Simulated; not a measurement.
# N_S in ZnS (F-43m), charge 0

Aim: the structure, spin and electronic states of N_S in ZnS (F-43m) with charge 0. The model is a cell of 54 host atoms with 1 S taken out and 1 N put in.

Program: an electronic-structure code. Level of theory: plane-wave PAW DFT, r2SCAN; relaxation and single points of a defect supercell. Results are calculated unless marked as measured.

## (1) Set-up

The cell holds 54 atoms: 27 Zn, 26 S and 1 N. Its edges and angles: a = 11.435 Å, b = 11.435 Å, c = 11.435 Å, α = 60.0°, β = 60.0°, γ = 60.0°. It derives from ZnS (space group F-43m). Nearest the centre at fractional (0.250, 0.583, 0.583): N10 at 0.00 Å, Zn35 at 2.33 Å, Zn17 at 2.33 Å, Zn29 at 2.33 Å, Zn33 at 2.33 Å, S16 at 3.81 Å, S12 at 3.81 Å, S52 at 3.81 Å.

Known beforehand: the electronic dielectric constant, 6.09, and the static one, 9.21, computed on the host (DFPT, PBEsol, on the r2SCAN cell), and a cell off the functional's own equilibrium shifts the ionic part.

The cell's shortest repeat is 11.4 Å.

The total moment is held at 1 μB.

## (2) Relaxation, r2SCAN

Each atom starts 0.05 Å or so off its site in a random direction: a symmetric start keeps its symmetry, and would miss off-centre moves and Jahn–Teller distortions. Forces are taken at one point at (¼, ¼, ¼). The electron count is odd, so at least one spin is unpaired; this run locks the moment at 1 μB.

Input file q0_M1.relax/input.yaml:

```yaml
crystal:
  lattice:
    - [0.0, 8.08548368, 8.08548368]
    - [8.08548368, 0.0, 8.08548368]
    - [8.08548368, 8.08548368, 0.0]
  atoms:
    - { symbol: Zn, position: [0.0, 0.0, 0.0] }
    - { symbol: S, position: [0.25, 0.25, 0.25] }
    - { symbol: Zn, position: [0.0, 0.0, 0.33333333] }
    - { symbol: S, position: [0.25, 0.25, 0.58333333] }
    - { symbol: Zn, position: [0.0, 0.0, 0.66666667] }
    - { symbol: S, position: [0.25, 0.25, 0.91666667] }
    - { symbol: Zn, position: [0.0, 0.33333333, 0.0] }
    - { symbol: S, position: [0.25, 0.58333333, 0.25] }
    - { symbol: Zn, position: [0.0, 0.33333333, 0.33333333] }
    - { symbol: "N", position: [0.25, 0.58333333, 0.58333333] }
    - { symbol: Zn, position: [0.0, 0.33333333, 0.66666667] }
    - { symbol: S, position: [0.25, 0.58333333, 0.91666667] }
    - { symbol: Zn, position: [0.0, 0.66666667, 0.0] }
    - { symbol: S, position: [0.25, 0.91666667, 0.25] }
    - { symbol: Zn, position: [0.0, 0.66666667, 0.33333333] }
    - { symbol: S, position: [0.25, 0.91666667, 0.58333333] }
    - { symbol: Zn, position: [0.0, 0.66666667, 0.66666667] }
    - { symbol: S, position: [0.25, 0.91666667, 0.91666667] }
    - { symbol: Zn, position: [0.33333333, 0.0, 0.0] }
    - { symbol: S, position: [0.58333333, 0.25, 0.25] }
    - { symbol: Zn, position: [0.33333333, 0.0, 0.33333333] }
    - { symbol: S, position: [0.58333333, 0.25, 0.58333333] }
    - { symbol: Zn, position: [0.33333333, 0.0, 0.66666667] }
    - { symbol: S, position: [0.58333333, 0.25, 0.91666667] }
    - { symbol: Zn, position: [0.33333333, 0.33333333, 0.0] }
    - { symbol: S, position: [0.58333333, 0.58333333, 0.25] }
    - { symbol: Zn, position: [0.33333333, 0.33333333, 0.33333333] }
    - { symbol: S, position: [0.58333333, 0.58333333, 0.58333333] }
    - { symbol: Zn, position: [0.33333333, 0.33333333, 0.66666667] }
    - { symbol: S, position: [0.58333333, 0.58333333, 0.91666667] }
    - { symbol: Zn, position: [0.33333333, 0.66666667, 0.0] }
    - { symbol: S, position: [0.58333333, 0.91666667, 0.25] }
    - { symbol: Zn, position: [0.33333333, 0.66666667, 0.33333333] }
    - { symbol: S, position: [0.58333333, 0.91666667, 0.58333333] }
    - { symbol: Zn, position: [0.33333333, 0.66666667, 0.66666667] }
    - { symbol: S, position: [0.58333333, 0.91666667, 0.91666667] }
    - { symbol: Zn, position: [0.66666667, 0.0, 0.0] }
    - { symbol: S, position: [0.91666667, 0.25, 0.25] }
    - { symbol: Zn, position: [0.66666667, 0.0, 0.33333333] }
    - { symbol: S, position: [0.91666667, 0.25, 0.58333333] }
    - { symbol: Zn, position: [0.66666667, 0.0, 0.66666667] }
    - { symbol: S, position: [0.91666667, 0.25, 0.91666667] }
    - { symbol: Zn, position: [0.66666667, 0.33333333, 0.0] }
    - { symbol: S, position: [0.91666667, 0.58333333, 0.25] }
    - { symbol: Zn, position: [0.66666667, 0.33333333, 0.33333333] }
    - { symbol: S, position: [0.91666667, 0.58333333, 0.58333333] }
    - { symbol: Zn, position: [0.66666667, 0.33333333, 0.66666667] }
    - { symbol: S, position: [0.91666667, 0.58333333, 0.91666667] }
    - { symbol: Zn, position: [0.66666667, 0.66666667, 0.0] }
    - { symbol: S, position: [0.91666667, 0.91666667, 0.25] }
    - { symbol: Zn, position: [0.66666667, 0.66666667, 0.33333333] }
    - { symbol: S, position: [0.91666667, 0.91666667, 0.58333333] }
    - { symbol: Zn, position: [0.66666667, 0.66666667, 0.66666667] }
    - { symbol: S, position: [0.91666667, 0.91666667, 0.91666667] }
  host:
    repeats: [3, 3, 3]
    atoms:
      - { symbol: Zn, position: [0.0, 0.0, 0.0] }
      - { symbol: S, position: [0.75, 0.75, 0.75] }
basis:
  ecutwfc: 500
  xc_grid: 2
hamiltonian:
  xc: r2scan
  pseudopotentials: { kind: paw, paw: { folder: soft_1 } }
kpoints:
  mp_grid: { grid: [1, 1, 1], shift: [0.25, 0.25, 0.25] }
magnetization:
  spin_polarized: true
  initial_magnetization: 1
  spin_locking: { lock_magnetization: hard }
scf:
  occupations: { method: fixed }
  max_iter: 60
output:
  forces: true
  charged_corrections:
    epsilon: 6.09
    static_epsilon: 9.21
    defect_position: [0.25, 0.583333, 0.583333]
relax:
  f_tol: 0.02
  max_steps: 80
  random_displacement: { amplitude: 0.05, seed: 1385 }
checkpoint:
  write: "../q0_M1.relax.run"
  compress: false
  write_wavefunctions: true
  write_every: 100000
```

Launch:

```
$ dft run input.yaml --threads 4 --pin off --max-ram 15073MiB --backend cpu --events-out ev --progress --plain --runs-dir out
```

Numbers of over 12 decimals in the logs are rounded to 6 here.

Output:

```text
[... repeated set-up lines and file paths are left out, and long positions are rounded to six places ...]
Warning: This run holds its total moment fixed (magnetization.spin_locking.lock_magnetization: hard) and mixes its density by anderson or broyden (scf.mixing.algorithm, typed or taken by auto). [...]
Engine: dft, aarch64-unknown-linux-gnu
Pseudopotentials: kind: paw
Pseudopotential: Zn, paw, valence charge 12, recommended cutoff 500 eV (meta_gga), soft_1/Zn.paw
Pseudopotential: S, paw, valence charge 6, recommended cutoff 500 eV (meta_gga), soft_1/S.paw
Pseudopotential: N, paw, valence charge 5, recommended cutoff 500 eV (meta_gga), soft_1/N.paw
Functional definition: r2SCAN
  parameter k0 = 0.174
  parameter k1 = 0.065
  parameter a1 = 4.9479
  exchange = r2scan_x(k0 = k0, k1 = k1, a1 = a1)
  correlation = r2scan_c
Crystal: 54 atoms, lattice volume = 1057.178 Å³
Basis set: ecut = 500 eV, 26813 PW (Γ), exchange–correlation on 180×180×180 points (8 copies of the dense FFT grid, shifted against one another)
Bands: 297, of which v1, the nominal top of the filled ones, is band 243 counted from 1 (242 counted from 0)
Symmetry: 1 space group operations
k-points: 1
Non-local potential: Zn, projectors of the file, l = 0: 2, l = 1: 2, l = 2: 3, l = 3: 1
Non-local potential: S, projectors of the file, l = 0: 2, l = 1: 2, l = 2: 1
Non-local potential: N, projectors of the file, l = 0: 2, l = 1: 2, l = 2: 1
PAW form: soft (Blöchl's): semilocal exchange-correlation on the pseudo side does not see the compensation charge
PAW frozen core: Zn, regenerated for the run's functional (the file was generated under x = pbe(κ = 0.804, μ = 0.219515), c = pbe(β = 0.066725))
PAW frozen core: S, regenerated for the run's functional (the file was generated under x = pbe(κ = 0.804, μ = 0.219515), c = pbe(β = 0.066725))
PAW frozen core: N, regenerated for the run's functional (the file was generated under x = pbe(κ = 0.804, μ = 0.219515), c = pbe(β = 0.066725))
PAW one-centre angular grid: Zn, 590 points (default); XC on 160 Gauss nodes
PAW one-centre angular grid: S, 302 points (default); XC on 160 Gauss nodes
PAW one-centre angular grid: N, 302 points (default); XC on 160 Gauss nodes
Initial density: superposition of atomic densities (chi_scale 0.1, normalization cell, long waves kept (reshape's long-wave potential 0.11 eV rms))
Starting moments: Σ|m| = 1 μB on 54 of 54 sites
Initial wavefunctions: pseudopotential atomic-orbital guess
Functional: x = r2scan, c = r2scan; τ floored in thin density (d = 2e-4 eV/Å³)
SCF iter   1: F=—  HF=-113775.220902 eV  |F-HF|=—  |Δ(HF+E_count)|=         —  Δρ=2.93e-2 (↑2.63e-2 ↓2.93e-2)  dr2=1.70e1  dr2_τ=1.28e-1  dr2_m=3.40e-1  M=1.000 μB ∫|m|=1.054 μB  β_m=1.20  ethr=3.10e-3  ⟨swp⟩=5.0  Hψ=2166  notcnv=0  defer=100
preconditioner: auto → Resta (q_TF=auto, 2.396 Å⁻¹)  ε∞=5.5  [insulator: Δε(μ)=0.110 eV  Ē_g=11.841 eV  n_scr=258 (ndim 8)  ℏωp=25.2 eV  f_vac=0.000  ε∞_Penn≈5.5]
spin=Collinear: Resta preconditioning applied to the charge; magnetization (m = ρ↑ − ρ↓) channel mixes plain (no charge-response kernel on spin).
SCF iter   2: F=—  HF=-113774.162548 eV  |F-HF|=—  |Δ(HF+E_count)|=    1.06e0  Δρ=1.60e-2 (↑1.60e-2 ↓1.60e-2)  dr2=6.86e0  dr2_τ=1.41e-2  dr2_m=8.10e-3  M=1.000 μB ∫|m|=1.165 μB  β_m=1.20  ethr=3.10e-3  ⟨swp⟩=2.5  Hψ=1088  notcnv=0  defer=103  κ⁻¹=1.0e0(r=1)
SCF iter   3: F=—  HF=-113774.089375 eV  |F-HF|=—  |Δ(HF+E_count)|=   7.32e-2  Δρ=6.19e-3 (↑6.19e-3 ↓6.08e-3)  dr2=1.39e0  dr2_τ=5.67e-3  dr2_m=5.52e-3  M=1.000 μB ∫|m|=1.198 μB  β_m=1.20  ethr=1.41e-3  ⟨swp⟩=3.0  Hψ=1026  notcnv=0  defer=105  κ⁻¹=5.1e-2(r=2)
SCF iter   4: F=—  HF=-113774.110013 eV  |F-HF|=—  |Δ(HF+E_count)|=   2.06e-2  Δρ=2.45e-3 (↑2.14e-3 ↓2.45e-3)  dr2=1.66e-1  dr2_τ=1.55e-3  dr2_m=4.02e-3  M=1.000 μB ∫|m|=1.204 μB  β_m=1.20  ethr=2.87e-4  ⟨swp⟩=3.0  Hψ=1026  notcnv=0  defer=105  κ⁻¹=1.7e-2(r=3)
SCF iter   5: F=—  HF=-113774.169964 eV  |F-HF|=—  |Δ(HF+E_count)|=   6.00e-2  Δρ=1.62e-3 (↑1.62e-3 ↓1.51e-3)  dr2=6.18e-2  dr2_τ=3.53e-4  dr2_m=3.02e-4  M=1.000 μB ∫|m|=1.203 μB  β_m=1.20  ethr=3.43e-5  ⟨swp⟩=2.0  Hψ=946  notcnv=0  defer=105  κ⁻¹=2.5e-3(r=4)
SCF iter   6: F=—  HF=-113774.182412 eV  |F-HF|=—  |Δ(HF+E_count)|=   1.24e-2  Δρ=6.99e-4 (↑6.03e-4 ↓6.99e-4)  dr2=1.11e-2  dr2_τ=8.44e-5  dr2_m=2.89e-4  M=1.000 μB ∫|m|=1.200 μB  β_m=1.20  ethr=1.27e-5  ⟨swp⟩=2.5  Hψ=717  notcnv=0  defer=105  κ⁻¹=1.1e-3(r=5)
SCF iter   7: F=—  HF=-113774.182327 eV  |F-HF|=—  |Δ(HF+E_count)|=   8.43e-5  Δρ=2.69e-4 (↑2.69e-4 ↓2.65e-4)  dr2=1.93e-3  dr2_τ=2.10e-5  dr2_m=2.90e-5  M=1.000 μB ∫|m|=1.198 μB  β_m=1.20  ethr=2.29e-6  ⟨swp⟩=2.0  Hψ=946  notcnv=0  defer=105  κ⁻¹=9.9e-5(r=6)
SCF iter   8: F=—  HF=-113774.184196 eV  |F-HF|=—  |Δ(HF+E_count)|=   1.87e-3  Δρ=1.78e-4 (↑1.64e-4 ↓1.78e-4)  dr2=7.79e-4  dr2_τ=4.70e-6  dr2_m=3.99e-6  M=1.000 μB ∫|m|=1.199 μB  β_m=1.20  ethr=3.98e-7  ⟨swp⟩=2.0  Hψ=1042  notcnv=0  defer=105  κ⁻¹=3.5e-5(r=7)
SCF iter   9: F=—  HF=-113774.185452 eV  |F-HF|=—  |Δ(HF+E_count)|=   1.26e-3  Δρ=1.07e-4 (↑1.06e-4 ↓1.07e-4)  dr2=3.08e-4  dr2_τ=1.99e-6  dr2_m=7.23e-6  M=1.000 μB ∫|m|=1.199 μB  β_m=1.20  ethr=1.61e-7  ⟨swp⟩=2.0  Hψ=975  notcnv=0  defer=105  κ⁻¹=3.6e-6(r=8)
SCF iter  10: F=—  HF=-113774.185426 eV  |F-HF|=—  |Δ(HF+E_count)|=   2.63e-5  Δρ=6.61e-5 (↑6.07e-5 ↓6.61e-5)  dr2=1.35e-4  dr2_τ=5.49e-7  dr2_m=9.57e-7  M=1.000 μB ∫|m|=1.198 μB  β_m=1.20  ethr=6.34e-8  ⟨swp⟩=2.0  Hψ=942  notcnv=0  defer=105  κ⁻¹=2.2e-6(r=8)
SCF iter  11: F=—  HF=-113774.185328 eV  |F-HF|=—  |Δ(HF+E_count)|=   9.79e-5  Δρ=2.89e-5 (↑2.32e-5 ↓2.89e-5)  dr2=2.00e-5  dr2_τ=1.16e-7  dr2_m=4.58e-7  M=1.000 μB ∫|m|=1.198 μB  β_m=1.20  ethr=2.79e-8  ⟨swp⟩=2.0  Hψ=945  notcnv=0  defer=105  κ⁻¹=6.0e-6(r=8)
SCF iter  12: F=—  HF=-113774.185334 eV  |F-HF|=—  |Δ(HF+E_count)|=   5.77e-6  Δρ=2.55e-5 (↑2.07e-5 ↓2.55e-5)  dr2=1.25e-5  dr2_τ=2.84e-8  dr2_m=1.36e-7  M=1.000 μB ∫|m|=1.198 μB  β_m=1.20  ethr=2.06e-9  ⟨swp⟩=4.0  Hψ=1701  notcnv=0  κ⁻¹=1.7e-5(r=8)
SCF iter  13: F=-113774.185352 eV  HF=-113774.185350 eV  |F-HF|=2.27e-6  |Δ(HF+E_count)|=   1.59e-5  Δρ=1.71e-5 (↑1.28e-5 ↓1.71e-5)  dr2=6.95e-6  dr2_τ=1.85e-8  dr2_m=1.09e-7  M=1.000 μB ∫|m|=1.198 μB  ethr=2.06e-9  ⟨swp⟩=4.0  Hψ=1637  notcnv=0
SCF 1 converged in 13 iterations: F = -113774.185352 eV  dr2 = 6.95e-6
  greatest PAW one-centre occupation: 0.985 electrons in one spin orbital (limit 2), on the Zn atom at site 28 (counted from 0), in its partial waves of l = 2
[...]
SCF iter   3: F=—  HF=-113776.005795 eV  |F-HF|=—  |Δ(HF+E_count)|=   6.50e-4  Δρ=5.17e-5 (↑3.77e-5 ↓5.17e-5)  dr2=4.15e-5  dr2_τ=1.17e-7  dr2_m=1.31e-6  M=1.000 μB ∫|m|=1.214 μB  β_m=1.20  ethr=1.19e-8  ⟨swp⟩=2.0  Hψ=977  notcnv=0  defer=101  κ⁻¹=2.7e-2(r=2)
SCF iter   4: F=—  HF=-113776.005799 eV  |F-HF|=—  |Δ(HF+E_count)|=   4.13e-6  Δρ=3.86e-5 (↑2.71e-5 ↓3.86e-5)  dr2=2.82e-5  dr2_τ=4.70e-8  dr2_m=4.23e-7  M=1.000 μB ∫|m|=1.214 μB  β_m=1.20  ethr=8.57e-9  ⟨swp⟩=2.0  Hψ=978  notcnv=0  defer=101  κ⁻¹=2.2e-3(r=3)
SCF iter   5: F=—  HF=-113776.005795 eV  |F-HF|=—  |Δ(HF+E_count)|=   3.96e-6  Δρ=1.09e-5 (↑1.09e-5 ↓6.12e-6)  dr2=1.92e-6  dr2_τ=2.99e-8  dr2_m=2.96e-7  M=1.000 μB ∫|m|=1.214 μB  β_m=1.20  ethr=5.82e-9  ⟨swp⟩=2.0  Hψ=978  notcnv=0  defer=101  κ⁻¹=8.0e-4(r=4)
SCF iter   6: F=—  HF=-113776.005796 eV  |F-HF|=—  |Δ(HF+E_count)|=   1.11e-6  Δρ=1.28e-5 (↑3.39e-6 ↓1.28e-5)  dr2=1.09e-6  dr2_τ=1.18e-8  dr2_m=4.19e-7  M=1.000 μB ∫|m|=1.214 μB  β_m=1.20  ethr=3.96e-10  ⟨swp⟩=2.0  Hψ=978  notcnv=0  defer=101  κ⁻¹=6.2e-4(r=5)
SCF iter   7: F=—  HF=-113776.005797 eV  |F-HF|=—  |Δ(HF+E_count)|=   1.27e-6  Δρ=9.60e-6 (↑2.38e-6 ↓9.60e-6)  dr2=6.79e-7  dr2_τ=5.30e-9  dr2_m=2.00e-7  M=1.000 μB ∫|m|=1.214 μB  β_m=1.20  ethr=2.24e-10  ⟨swp⟩=2.0  Hψ=978  notcnv=0  defer=101  κ⁻¹=5.7e-4(r=6)
SCF iter   8: F=—  HF=-113776.005798 eV  |F-HF|=—  |Δ(HF+E_count)|=   7.45e-7  Δρ=5.73e-6 (↑1.96e-6 ↓5.73e-6)  dr2=3.72e-7  dr2_τ=1.99e-9  dr2_m=5.78e-8  M=1.000 μB ∫|m|=1.214 μB  β_m=1.20  ethr=1.40e-10  ⟨swp⟩=2.5  Hψ=979  notcnv=0  defer=101  κ⁻¹=1.1e-4(r=7)
SCF iter   9: F=—  HF=-113776.005798 eV  |F-HF|=—  |Δ(HF+E_count)|=   2.48e-7  Δρ=2.62e-6 (↑1.40e-6 ↓2.62e-6)  dr2=1.54e-7  dr2_τ=5.26e-10  dr2_m=8.98e-9  M=1.000 μB ∫|m|=1.214 μB  β_m=1.20  ethr=7.67e-11  ⟨swp⟩=2.0  Hψ=978  notcnv=0  defer=101  κ⁻¹=5.9e-5(r=8)
SCF iter  10: F=—  HF=-113776.005798 eV  |F-HF|=—  |Δ(HF+E_count)|=   4.82e-8  Δρ=9.04e-7 (↑7.67e-7 ↓9.04e-7)  dr2=4.53e-8  dr2_τ=1.61e-10  dr2_m=9.91e-10  M=1.000 μB ∫|m|=1.214 μB  β_m=1.20  ethr=2.06e-11  ⟨swp⟩=4.0  Hψ=2029  notcnv=0  κ⁻¹=3.7e-4(r=8)
SCF iter  11: F=-113776.005798 eV  HF=-113776.005798 eV  |F-HF|=3.49e-10  |Δ(HF+E_count)|=   2.27e-9  Δρ=5.24e-7 (↑3.08e-7 ↓5.24e-7)  dr2=5.65e-9  dr2_τ=2.21e-11  dr2_m=3.49e-10  M=1.000 μB ∫|m|=1.214 μB  ethr=9.34e-12  ⟨swp⟩=3.0  Hψ=1572  notcnv=0
SCF 11 converged in 11 iterations: F = -113776.005798 eV  dr2 = 5.65e-9
relax step  11: F+E_penalty+E_count = -113776.00579817 eV  Δ(F+E_penalty+E_count) = -4.284e-5 eV  max|allowed force component| = 7.964e-3 eV/Å  Δτ_max = 0.0021 Å  (11 SCF iters, accepted)
NSCF: frozen V_eff on 1 k-points
the band table was solved once a step of the walk had ended and its energy, with any forces and stress, was formed, with the checks that follow a solve (2592 applications of the Hamiltonian). They found nothing against the state; [...]
iter 1 solved again at ethr=1.17e-12 eV; its pass at ethr=3.10e-3 eV (dr2=5.68e-9 eV) is discarded
SCF iter   1: F=—  HF=-113776.005798 eV  |F-HF|=—  |Δ(HF+E_count)|=         —  Δρ=5.25e-7 (↑3.08e-7 ↓5.25e-7)  dr2=5.68e-9  dr2_τ=2.20e-11  dr2_m=3.50e-10  M=1.000 μB ∫|m|=1.214 μB  β_m=1.20  ethr=1.17e-12  ⟨swp⟩=2.0  Hψ=2137  notcnv=0
SCF iter   2: F=-113776.005798 eV  HF=-113776.005798 eV  |F-HF|=5.82e-11  |Δ(HF+E_count)|=   1.41e-9  Δρ=5.39e-7 (↑2.77e-7 ↓5.39e-7)  dr2=4.83e-9  dr2_τ=1.43e-11  dr2_m=2.58e-10  M=1.000 μB ∫|m|=1.214 μB  ethr=1.17e-12  ⟨swp⟩=2.0  Hψ=1087  notcnv=0
SCF 12 converged in 2 iterations: F = -113776.005798 eV  dr2 = 4.83e-9
NSCF: frozen V_eff on 1 k-points
the band table was solved once a step of the walk had ended and its energy, with any forces and stress, was formed, with the checks that follow a solve (1812 applications of the Hamiltonian). They found nothing against the state; [...]
SCF converged after 2 iterations
Stability not checked: this state was not tested for a lower state beside it, because the mixer in use, unlike msr1, does not test its closes by its own steps (another_mixer; see scf.mixing.algorithm and scf.lower_state_search)
Magnetization: 1.0000 μB (243.0000 up, 242.0000 down)
Absolute magnetization: 1.2201 μB (∫|ρ↑−ρ↓|, with the PAW one-centre terms)
Spin contamination: 0.0015 ħ² per cell (⟨S²⟩ above its minimum at these occupations)
Per-site moments (μB) at R_I (Å): [(0.00251379, 0.959888), (0.022838, 0.962587), (0.00449154, 0.961407), [... 51 left out ...]
Free energy (F): -113776.005798 eV
Harris-Foulkes:  -113776.005798 eV  (|F-HF|=5.82e-11)
Internal energy: -113776.005798 eV  (E = F + TS)
E sigma→0 (E₀):  -113776.005798 eV
Fermi energy:    5.480792 (↑ 5.459966, ↓ 5.480792) eV
--- Per-component energies (eV) ---
  E_band       = -81.528851
  E_kinetic    = 6812.377137
  E_local      = -61679.124253  (includes V_loc(G=0)·N_el)
  E_nonlocal   = 23242.815692
  E_hartree    = 23599.591789
  E_xc         = -4124.350968
  E_vxc        = -3776.766665  (∫ρ·V_xc dr)
  E_paw        = -67913.163431  (= ΣΔE_a)
  E_vpaw       = -12064.106231  (= ΣTr[D̂ρ^β])
  E_aug_tail   = 0.001869  (compensation charges beyond the density's cutoff)
  E_vtau       = 184.089869  (kinetic-family band-sum trace: ∫τ·v_τ [+ j·A + Jᵃ·Aᵃ] dr)
  E_ewald      = -33706.339477
  E_core_change = -7.814155  (= ΣΔE_core)
  E_smearing   = -0.000000  (= −TS)
  E_closure    = -0.000000  (closes the sum)
  Σ components = -113776.005798   (vs F -113776.005798, Δ=0.00e0)
--- Forces (eV/Å), atoms counted from 1 ---
  atom   1  Zn     0.00007310    -0.00237178    -0.00004827
  atom   2  S     -0.00109030    -0.00090144     0.00062369
  [... 7 atoms left out ...]
  atom  10  N     -0.00798588     0.00120750     0.00133800
  [... 1 atom left out ...]
  atom  12  S     -0.00294977     0.00274126    -0.00107563
  [... 3 atoms left out ...]
  atom  16  S     -0.00187234     0.00083921     0.00202815
  atom  17  Zn     0.00290234    -0.00342920    -0.00267346
  [... 10 atoms left out ...]
  atom  28  S      0.00009216    -0.00098383    -0.00332127
  atom  29  Zn    -0.00123948     0.00270406    -0.00254432
  [... 3 atoms left out ...]
  atom  33  Zn     0.00197368    -0.00061073    -0.00000073
  [... 1 atom left out ...]
  atom  35  Zn     0.00200169     0.00041632     0.00224122
  [... 12 atoms left out ...]
  atom  48  S     -0.00413067    -0.00229173     0.00099825
  [... 3 atoms left out ...]
  atom  52  S      0.00347887    -0.00154012    -0.00098108
  [... 2 atoms left out ...]
  max |Σ_I F_I| component: 3.12e-4 eV/Å
--- Band table (eV) ---
  k-point 0 ↑: bands = ["-8.5245", "-8.0852", "-7.7401", "-7.5619", [... 289 left out ...] "12.6068", "12.8339", "12.8383", "12.8431"]
  k-point 0 ↓: bands = ["-8.3369", "-8.0346", "-7.7048", "-7.5297", [... 289 left out ...] "12.6182", "12.8421", "12.8471", "12.8525"]
--- Relaxed structure (11 steps of the walk, 10 accepted, 0 SCFs on fresh bases) ---
  F+E_penalty+E_count = -113776.00579817 eV   max|allowed force component| = 7.964e-3 eV/Å
  atoms:
    - { symbol: Zn, position: [-0.000725, 0.000274, -0.000508] }
    - { symbol: S, position: [0.250544, 0.250313, 0.249258] }
    [... 7 atoms left out ...]
    - { symbol: N, position: [0.249623, 0.584791, 0.582745] }
    [... 1 atom left out ...]
    - { symbol: S, position: [0.251024, 0.585234, 0.910841] }
    [... 3 atoms left out ...]
    - { symbol: S, position: [0.250969, 0.912282, 0.583809] }
    - { symbol: Zn, position: [0.039007, 0.652128, 0.654444] }
    [... 10 atoms left out ...]
    - { symbol: S, position: [0.578046, 0.585249, 0.583876] }
    - { symbol: Zn, position: [0.319997, 0.371910, 0.651522] }
    [... 3 atoms left out ...]
    - { symbol: Zn, position: [0.322165, 0.651378, 0.371506] }
    [... 1 atom left out ...]
    - { symbol: Zn, position: [0.320002, 0.654376, 0.652824] }
    [... 12 atoms left out ...]
    - { symbol: S, position: [0.919518, 0.584998, 0.911385] }
    [... 3 atoms left out ...]
    - { symbol: S, position: [0.919798, 0.911841, 0.584019] }
    [... 2 atoms left out ...]
```

Run time: 15 min. Hardware: 4 threads of Arm Neoverse V2, shared host; peak memory 4.9 GiB; 59 min of CPU time.

(Continued in part 2 of 2.)

[Logs are printed without paths, hosts, clocks, repeated set-up lines and the standing remarks that a program may print on its own settings, such as how far it seeks lower states.]

[Hosts, paths, dates, database ids (printed as entryN), source tags and the programs' standing remarks are cut or masked in the printed files.]

[A defect's name tells the site on which it was built; relaxed atoms can leave that site.]

[For some hosts the program warned that the k-mesh of the response run may be too coarse for force constants and the static dielectric constant; such warnings are not shown here.]
